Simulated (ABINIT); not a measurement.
## NaHO (R3m): G0W0 in ABINIT against the k mesh

How does the gap of NaHO (R3m) converge in the k mesh?

Program: ABINIT 10.8.3. Level of theory: LDA and many-body steps on it, plane waves. Results are calculated unless marked as measured.

**1. Starting point**

The structure is trigonal, space group R3m (No. 160). The conventional cell has a = 3.811 Å, b = 3.811 Å, c = 7.622 Å, α = 90.00°, β = 90.00°, γ = 120.00°. Nearest to Na lie 3 H at 2.26 Å and 6 O at 2.44 to 2.65 Å. Nearest to H lie 1 O at 0.97 Å and 3 Na at 2.26 Å. O has 1 H at 0.97 Å and 6 Na at 2.44 to 2.65 Å nearest. Farther neighbours and most contacts between anions are not listed.

The cell and positions are those that the Materials Project relaxed with its own functionals (PBE, PBE+U or r2SCAN), kept fixed.

**2. Empty states on the mesh, 4×4×4 mesh, 63 bands**

This step: ABINIT 10.8.3; DFT, LDA, plane waves, norm-conserving pseudopotentials.

The sums over transitions need many empty states on a uniform mesh; this step solves for them.

Input file run.abi:

```
acell 3*1.0 Angstrom
rprim 
  1.905653384186 1.100229494321 2.540512334809
  -1.905653384186 1.100229494321 2.540512334809
  -0.000000000000 -2.200458988704 2.540512334782
ntypat 3
znucl 11 1 8
natom 3
typat 1 2 3
xred 
  0.014030000000 0.014030000000 0.014030000000
  0.613306000000 0.613306000000 0.613306000000
  0.485869000000 0.485869000000 0.485869000000
pp_dirpath "pseudos"
pseudos "Na.upf, H.upf, O.upf"
ecut 38
ngkpt 4 4 4
nshiftk 1
shiftk 0 0 0
kptopt 1
chksymbreak 0
iscf -2
irdden 1
istwfk *1
nband 63
nbdbuf 4
tolwfr 1e-09
nstep 60
prtvol 0
indata_prefix "in"
outdata_prefix "out"
tmpdata_prefix "tmp"
```

Started as:

```console
OMP_NUM_THREADS=1 mpirun -n 4 abinit run.abi > log
```

Numbers of over 12 decimals in the logs are rounded to 6 here.

The program printed:

```text
.Version 10.8.3 of ABINIT. v10.8.2 released Aug 2026.

 Symmetries : space group R3 m (#160); Bravais hR (rhombohedral)
[... echo of the input left out ...]
== DATASET  1 ==================================================================
-   mpi_nproc: 4, omp_nthreads: 1 (-1 if OMP is not activated)

--- !DatasetInfo
iteration_state: {dtset: 1, }
dimensions: {natom: 3, nkpt: 13, mband: 63, nsppol: 1, nspinor: 1, nspden: 1, mpw: 2428, }
cutoff_energies: {ecut:  38.0, pawecutdg:  -1.0, }
[...]
2.02891    2.06750    2.12065    2.12491    2.12491    2.15888    2.15888    2.17199
   2.17199    2.20666    2.22491    2.28781    2.31586    2.37171    2.37171    2.54843
   2.61626    2.61626    2.67791    2.67791    2.71611    2.71611    2.78936
 prteigrs : prtvol=0 or 1, do not print more k-points.

== END DATASET(S) ==============================================================
================================================================================

 -outvars: echo values of variables after computation  --------
            nband          63
             nkpt          13
          spgroup         160
 [... the other variables as echoed above ...]

 Calculation completed.
```

It took 23 s on 4 MPI ranks of Arm Neoverse N1, shared host; peak memory 0.27 GiB.

This step gave:

* gap: 3.075 eV
* k of the valence top: 0, 0, 0
* k of the conduction bottom: 0, 0, 0
* least direct gap: 3.075 eV
* k points computed: 13
* lowest point of the top converged band, above the valence top: 72.7023 eV

On this mesh the gap is 3.075 eV.

The density comes from a self-consistent run that is not shown.

**3. Empty states on the mesh, 2×2×2 mesh, 25 bands**

Edit run.abi of step 2 so:

```diff
@@ -16,3 +16,3 @@
 ecut 38
-ngkpt 4 4 4
+ngkpt 2 2 2
 nshiftk 1
@@ -24,3 +24,3 @@
 istwfk *1
-nband 63
+nband 25
 nbdbuf 4
```

The program printed:

```text
.Version 10.8.3 of ABINIT. v10.8.2 released Aug 2026.

 Symmetries : space group R3 m (#160); Bravais hR (rhombohedral)
[... echo of the input left out ...]
== DATASET  1 ==================================================================
-   mpi_nproc: 4, omp_nthreads: 1 (-1 if OMP is not activated)

--- !DatasetInfo
iteration_state: {dtset: 1, }
dimensions: {natom: 3, nkpt: 4, mband: 25, nsppol: 1, nspinor: 1, nspden: 1, mpw: 2414, }
cutoff_energies: {ecut:  38.0, pawecutdg:  -1.0, }
[...]
0.08719    0.44655    0.44655    0.45892    0.59542    0.63627    0.63627    0.70792
   0.70792    0.82733    0.94200    0.94200    0.94787    1.06558    1.26880    1.26880
   1.29021
 prteigrs : prtvol=0 or 1, do not print more k-points.

== END DATASET(S) ==============================================================
================================================================================

 -outvars: echo values of variables after computation  --------
            nband          25
             nkpt           4
          spgroup         160
 [... the other variables as echoed above ...]

 Calculation completed.
```

Wall time 3.9 s (4 MPI ranks); peak memory 0.24 GiB.

Numbers from this step:

```yaml
gap: 3.075 eV
k_of_the_valence_top: 0, 0, 0
k_of_the_conduction_bottom: 0, 0, 0
least_direct_gap: 3.075 eV
k_points_computed: 4
lowest_point_of_the_top_converged_band_above_the_valence_top: 26.50 eV
```

On this mesh the gap is 3.075 eV.

**4. Empty states on the mesh, 6×6×6 mesh, 25 bands**

Edit run.abi of step 3 so:

```diff
@@ -16,3 +16,3 @@
 ecut 38
-ngkpt 2 2 2
+ngkpt 6 6 6
 nshiftk 1
```

The program printed:

```text
.Version 10.8.3 of ABINIT. v10.8.2 released Aug 2026.

 Symmetries : space group R3 m (#160); Bravais hR (rhombohedral)
[... echo of the input left out ...]
== DATASET  1 ==================================================================
-   mpi_nproc: 4, omp_nthreads: 1 (-1 if OMP is not activated)

--- !DatasetInfo
iteration_state: {dtset: 1, }
dimensions: {natom: 3, nkpt: 32, mband: 25, nsppol: 1, nspinor: 1, nspden: 1, mpw: 2432, }
cutoff_energies: {ecut:  38.0, pawecutdg:  -1.0, }
[...]
0.08719    0.44655    0.44655    0.45892    0.59542    0.63627    0.63627    0.70792
   0.70792    0.82733    0.94200    0.94200    0.94787    1.06558    1.26880    1.26880
   1.29021
 prteigrs : prtvol=0 or 1, do not print more k-points.

== END DATASET(S) ==============================================================
================================================================================

 -outvars: echo values of variables after computation  --------
            nband          25
             nkpt          32
          spgroup         160
 [... the other variables as echoed above ...]

 Calculation completed.
```

It took 11 s on 4 MPI ranks; peak memory 0.26 GiB; 44 s of CPU time.

This step gave:

```yaml
gap: 3.075 eV
k_of_the_valence_top: 0, 0, 0
k_of_the_conduction_bottom: 0, 0, 0
least_direct_gap: 3.075 eV
k_points_computed: 32
lowest_point_of_the_top_converged_band_above_the_valence_top: 26.50 eV
```

On this mesh the gap is 3.075 eV.

**5. Screening, 2×2×2 mesh, 21 bands, screening to 106.1 eV**

The RPA dielectric matrix is built and inverted for each q.

This step: RPA screening on LDA, plane waves, norm-conserving pseudopotentials.

Edit run.abi of step 4 so:

```diff
@@ -16,3 +16,3 @@
 ecut 38
-ngkpt 6 6 6
+ngkpt 2 2 2
 nshiftk 1
@@ -21,10 +21,11 @@
 chksymbreak 0
-iscf -2
-irdden 1
 istwfk *1
-nband 25
-nbdbuf 4
-tolwfr 1e-09
-nstep 60
-prtvol 0
+occopt 1
+irdwfk 1
+optdriver 3
+nband 21
+ecuteps 3.9
+inclvkb 2
+awtr 1
+symchi 1
 indata_prefix "in"
```

The program printed:

```text
.Version 10.8.3 of ABINIT. v10.8.2 released Aug 2026.

 Symmetries : space group R3 m (#160); Bravais hR (rhombohedral)
[... echo of the input left out ...]
== DATASET  1 ==================================================================
-   mpi_nproc: 4, omp_nthreads: 1 (-1 if OMP is not activated)

--- !DatasetInfo
iteration_state: {dtset: 1, }
dimensions: {natom: 3, nkpt: 4, mband: 21, nsppol: 1, nspinor: 1, nspden: 1, mpw: 2414, }
cutoff_energies: {ecut:  38.0, pawecutdg:  -1.0, }
electrons: {nelect:   1.60000000E+01, charge:   0.00000000E+00, occopt:   1.00000000E+00, tsmear:   1.00000000E-02, }

 SCREENING: Calculation of the susceptibility and dielectric matrices

 Based on a program developped by R.W. Godby, V. Olevano, G. Onida, and L. Reining.
 Incorporated in ABINIT by V. Olevano, G.-M. Rignanese, and M. Torrent.
.Using double precision arithmetic ; gwpc =  8

[... cell and pseudopotentials left out ...]
--------------------------------------------------------------------------------

 ==== K-mesh for the wavefunctions ====
 Number of points in the irreducible wedge :     4
[... list of points left out ...]
 Together with  6 symmetry operations and time-reversal symmetry
 yields     8 points in the full Brillouin Zone.

 ==== Q-mesh for the screening function ====
 Number of points in the irreducible wedge :     4
[... list of points left out ...]
 Together with  6 symmetry operations and time-reversal symmetry
 yields     8 points in the full Brillouin Zone.

 setmesh: FFT mesh size selected  =    24x   24x   24
          total number of points  =        13824

 vcoul_init : cutoff-mode = AUXILIARY_FUNCTION
 q-points for optical limit:   1
     1)      0.000010    0.000020    0.000030

- screening: taking advantage of time-reversal symmetry
- Maximum band index for partially occupied states nbvw = 8
- Remaining bands to be divided among processors   nbcw = 13
- Number of bands treated by each node ~3

 Number of electrons calculated from density =   16.0000; Expected =   16.0000
 average of density, n =  0.074186
 r_s =    1.4764
 omega_plasma =   26.2735 [eV]

 calculating chi0 at frequencies [eV] :
  1    0.000000E+00    0.000000E+00
  2    0.000000E+00    2.627347E+01

--------------------------------------------------------------------------------
  q-point number  1        q = ( 0.000000, 0.000000, 0.000000) [r.l.u.]
--------------------------------------------------------------------------------
[... chi0 elements left out ...]
 For q-point:  0.000010 0.000020 0.000030
  dielectric constant =   3.0372
  dielectric constant without local fields =   3.3015

  Average fulfillment of the sum rule on Im[epsilon] for q-point    1 :     16.57  [%]
[... wings left out ...]
  q-point number  2        q = ( 0.500000, 0.000000, 0.000000) [r.l.u.]
--------------------------------------------------------------------------------
[... chi0 elements left out ...]
  Average fulfillment of the sum rule on Im[epsilon] for q-point    2 :     27.45  [%]

 [... 2 further q-points ...]
```

Elapsed: 3.4 s, on 4 MPI ranks; peak memory 0.3 GiB; 13 s of CPU time.

Numbers from this step:

| Property | Result |
| --- | --- |
| ε∞ with local fields, on this mesh, along the program's q direction | 3.037 |
| the same without local fields | 3.301 |
| plasma frequency | 26.27 eV |
| plane waves in the screening matrix | 77 |

Local fields lower ε∞ by 8 %. On a Γ-centred mesh this coarse the value itself is usually too large, while a short band sum pulls it down.

**6. 2×2×2**

This step: G0W0 on LDA, plane waves, norm-conserving pseudopotentials.

Edit run.abi of step 5 so:

```diff
@@ -24,8 +24,15 @@
 irdwfk 1
-optdriver 3
+optdriver 4
 nband 21
+gwcalctyp 0
+ecutsigx 38
+symsigma 1
+nkptgw 1
+kptgw 
+  0.0000000000 0.0000000000 0.0000000000
+bdgw 
+  7 11
 ecuteps 3.9
-inclvkb 2
-awtr 1
-symchi 1
+irdscr 1
+ppmodel 1
 indata_prefix "in"
```

The program printed:

```text
.Version 10.8.3 of ABINIT. v10.8.2 released Aug 2026.

 Symmetries : space group R3 m (#160); Bravais hR (rhombohedral)
[... echo of the input left out ...]
== DATASET  1 ==================================================================
-   mpi_nproc: 4, omp_nthreads: 1 (-1 if OMP is not activated)

--- !DatasetInfo
iteration_state: {dtset: 1, }
dimensions: {natom: 3, nkpt: 4, mband: 21, nsppol: 1, nspinor: 1, nspden: 1, mpw: 2414, }
cutoff_energies: {ecut:  38.0, pawecutdg:  -1.0, }
electrons: {nelect:   1.60000000E+01, charge:   0.00000000E+00, occopt:   1.00000000E+00, tsmear:   1.00000000E-02, }

 SIGMA: Calculation of the GW corrections

 Based on a program developped by R.W. Godby, V. Olevano, G. Onida, and L. Reining.
 Incorporated in ABINIT by V. Olevano, G.-M. Rignanese, and M. Torrent.
.Using double precision arithmetic ; gwpc =  8

[... cell and pseudopotentials left out ...]
--------------------------------------------------------------------------------

 ==== K-mesh for the wavefunctions ====
 Number of points in the irreducible wedge :     4
[... list of points left out ...]
 Together with  6 symmetry operations and time-reversal symmetry
 yields     8 points in the full Brillouin Zone.

 ==== Q-mesh for screening function ====
 Number of points in the irreducible wedge :     4
[... list of points left out ...]
 Together with  6 symmetry operations and time-reversal symmetry
 yields     8 points in the full Brillouin Zone.

 vcoul_init : cutoff-mode = AUXILIARY_FUNCTION
 q-points for optical limit:   1
     1)      0.000010    0.000020    0.000030
 setmesh: FFT mesh size selected  =    36x   36x   36
          total number of points  =        46656

 Number of electrons calculated from density =   16.0000; Expected =   16.0000
 average of density, n =  0.074186
 r_s =    1.4764
 omega_plasma =   26.2735 [eV]

 === KS Band Gaps ===
  >>>> For spin  1
   Minimum direct gap =   3.0749 [eV], located at k-point      :   0.0000  0.0000  0.0000
   Fundamental gap    =   3.0749 [eV], Top of valence bands at :   0.0000  0.0000  0.0000
                                       Bottom of conduction at :   0.0000  0.0000  0.0000
 SIGMA fundamental parameters:
 PLASMON POLE MODEL  1
 number of plane-waves for SigmaX                 2413
 number of plane-waves for SigmaC and W             77
 number of plane-waves for wavefunctions          2413
 number of bands                                    21
 number of independent spin polarizations            1
 number of spinorial components                      1
 number of k-points in IBZ                           4
 number of q-points in IBZ                           4
 number of symmetry operations                       6
 number of k-points in BZ                            8
 number of q-points in BZ                            8
 number of frequencies for dSigma/dE                 9
 frequency step for dSigma/dE [eV]                0.25
 number of omega for Sigma on real axis              0
 max omega for Sigma on real axis  [eV]           0.00
 zcut for avoiding poles [eV]                     0.10

 EPSILON^-1 parameters (SCR file):
 dimension of the eps^-1 matrix on file             77
 dimension of the eps^-1 matrix used                77
 number of plane-waves for wavefunctions          2413
 number of bands                                    21
 number of q-points in IBZ                           4
 number of frequencies                               2
 number of real frequencies                          1
 number of imag frequencies                          1

 matrix elements of self-energy operator (all in [eV])

 Perturbative Calculation

--- !SelfEnergy_ee
iteration_state: {dtset: 1, }
kpoint     : [   0.000,    0.000,    0.000, ]
spin       : 1
KS_gap     :    3.075
QP_gap     :    5.863
Delta_QP_KS:    2.788
data: !SigmaeeData |
     Band     E0 <VxcDFT>   SigX SigC(E0)      Z dSigC/dE  Sig(E)    E-E0       E
        7  -0.702 -18.990 -24.638   4.612   0.789  -0.268 -19.807  -0.817  -1.519
        8  -0.702 -18.990 -24.638   4.612   0.789  -0.268 -19.807  -0.817  -1.519
        9   2.373 -10.196  -5.150  -2.741   0.855  -0.169  -8.225   1.971   4.344
       10  12.151  -7.653  -2.158  -2.961   0.872  -0.147  -5.444   2.209  14.361
       11  12.151  -7.653  -2.158  -2.961   0.872  -0.147  -5.444   2.209  14.361

== END DATASET(S) ==============================================================
================================================================================

 -outvars: echo values of variables after computation  --------
           etotal      0.0000000000E+00
            nband          21
             nkpt           4
          spgroup         160
 [... the other variables as echoed above ...]

 Calculation completed.
```

Wall time 3.2 s (4 MPI ranks); peak memory 0.28 GiB.

Numbers from this step:

```
G0W0 gap on the points computed              : 5.863 eV
starting gap on the mesh                     : 3.075 eV
k of the valence top                         : 0, 0, 0
k of the conduction bottom                   : 0, 0, 0
Z at the valence top                         : 0.789
Z at the conduction bottom                   : 0.855
least direct G0W0 gap on the computed points : 5.863 eV
```

**7. Screening, 4×4×4 mesh, 21 bands, screening to 106.1 eV**

This step: RPA screening on LDA, plane waves, norm-conserving pseudopotentials.

Edit run.abi of step 6 so:

```diff
@@ -16,3 +16,3 @@
 ecut 38
-ngkpt 2 2 2
+ngkpt 4 4 4
 nshiftk 1
@@ -24,15 +24,8 @@
 irdwfk 1
-optdriver 4
+optdriver 3
 nband 21
-gwcalctyp 0
-ecutsigx 38
-symsigma 1
-nkptgw 1
-kptgw 
-  0.0000000000 0.0000000000 0.0000000000
-bdgw 
-  7 11
 ecuteps 3.9
-irdscr 1
-ppmodel 1
+inclvkb 2
+awtr 1
+symchi 1
 indata_prefix "in"
```

The program printed:

```text
.Version 10.8.3 of ABINIT. v10.8.2 released Aug 2026.

 Symmetries : space group R3 m (#160); Bravais hR (rhombohedral)
[... echo of the input left out ...]
== DATASET  1 ==================================================================
-   mpi_nproc: 4, omp_nthreads: 1 (-1 if OMP is not activated)

--- !DatasetInfo
iteration_state: {dtset: 1, }
dimensions: {natom: 3, nkpt: 13, mband: 21, nsppol: 1, nspinor: 1, nspden: 1, mpw: 2428, }
cutoff_energies: {ecut:  38.0, pawecutdg:  -1.0, }
electrons: {nelect:   1.60000000E+01, charge:   0.00000000E+00, occopt:   1.00000000E+00, tsmear:   1.00000000E-02, }

 SCREENING: Calculation of the susceptibility and dielectric matrices

 Based on a program developped by R.W. Godby, V. Olevano, G. Onida, and L. Reining.
 Incorporated in ABINIT by V. Olevano, G.-M. Rignanese, and M. Torrent.
.Using double precision arithmetic ; gwpc =  8

[... cell and pseudopotentials left out ...]
--------------------------------------------------------------------------------

 ==== K-mesh for the wavefunctions ====
 Number of points in the irreducible wedge :    13
[... list of points left out ...]
 Together with  6 symmetry operations and time-reversal symmetry
 yields    64 points in the full Brillouin Zone.

 ==== Q-mesh for the screening function ====
 Number of points in the irreducible wedge :    13
[... list of points left out ...]
 Together with  6 symmetry operations and time-reversal symmetry
 yields    64 points in the full Brillouin Zone.

 setmesh: FFT mesh size selected  =    24x   24x   24
          total number of points  =        13824

 vcoul_init : cutoff-mode = AUXILIARY_FUNCTION
 q-points for optical limit:   1
     1)      0.000010    0.000020    0.000030

- screening: taking advantage of time-reversal symmetry
- Maximum band index for partially occupied states nbvw = 8
- Remaining bands to be divided among processors   nbcw = 13
- Number of bands treated by each node ~3

 Number of electrons calculated from density =   16.0000; Expected =   16.0000
 average of density, n =  0.074186
 r_s =    1.4764
 omega_plasma =   26.2735 [eV]

 calculating chi0 at frequencies [eV] :
  1    0.000000E+00    0.000000E+00
  2    0.000000E+00    2.627347E+01

--------------------------------------------------------------------------------
  q-point number  1        q = ( 0.000000, 0.000000, 0.000000) [r.l.u.]
--------------------------------------------------------------------------------
[... chi0 elements left out ...]
 For q-point:  0.000010 0.000020 0.000030
  dielectric constant =   2.3347
  dielectric constant without local fields =   2.5317

  Average fulfillment of the sum rule on Im[epsilon] for q-point    1 :     16.81  [%]
[... wings left out ...]
  q-point number  2        q = ( 0.250000, 0.000000, 0.000000) [r.l.u.]
--------------------------------------------------------------------------------
[... chi0 elements left out ...]
  Average fulfillment of the sum rule on Im[epsilon] for q-point    2 :     33.66  [%]

 [... 11 further q-points ...]
```

It took 11 s on 4 MPI ranks; peak memory 0.42 GiB.

This step gave:

```yaml
eps_infinity_with_local_fields_on_this_mesh_along_the_program_s_q_direction: 2.335
the_same_without_local_fields: 2.532
plasma_frequency: 26.27 eV
plane_waves_in_the_screening_matrix: 77
```

[end of part 1 of 2]

[Paths, hosts, dates, memory and timing lines, banners, echoed tables and standing remarks are left out of the program output.]

[Logs are printed without paths, hosts, clocks, repeated set-up lines and the standing remarks that a program may print on its own settings, such as how far it seeks lower states.]

[Runs of the session that timed out or met a known fault of the program may be left out.]

[Hosts, paths, dates, database ids (printed as entryN), source tags and the programs' standing remarks are cut or masked in the printed files.]

[G0W0 gaps are taken among the corrected bands and points alone; a level outside them can change the order at an edge.]

[Where the unnamed code stands beside ABINIT at settings called matched, ABINIT's density can come from a denser mesh and the files from another edition; pairs whose starting gaps differed by over 0.03 eV were left out, so agreement reads better than it is.]
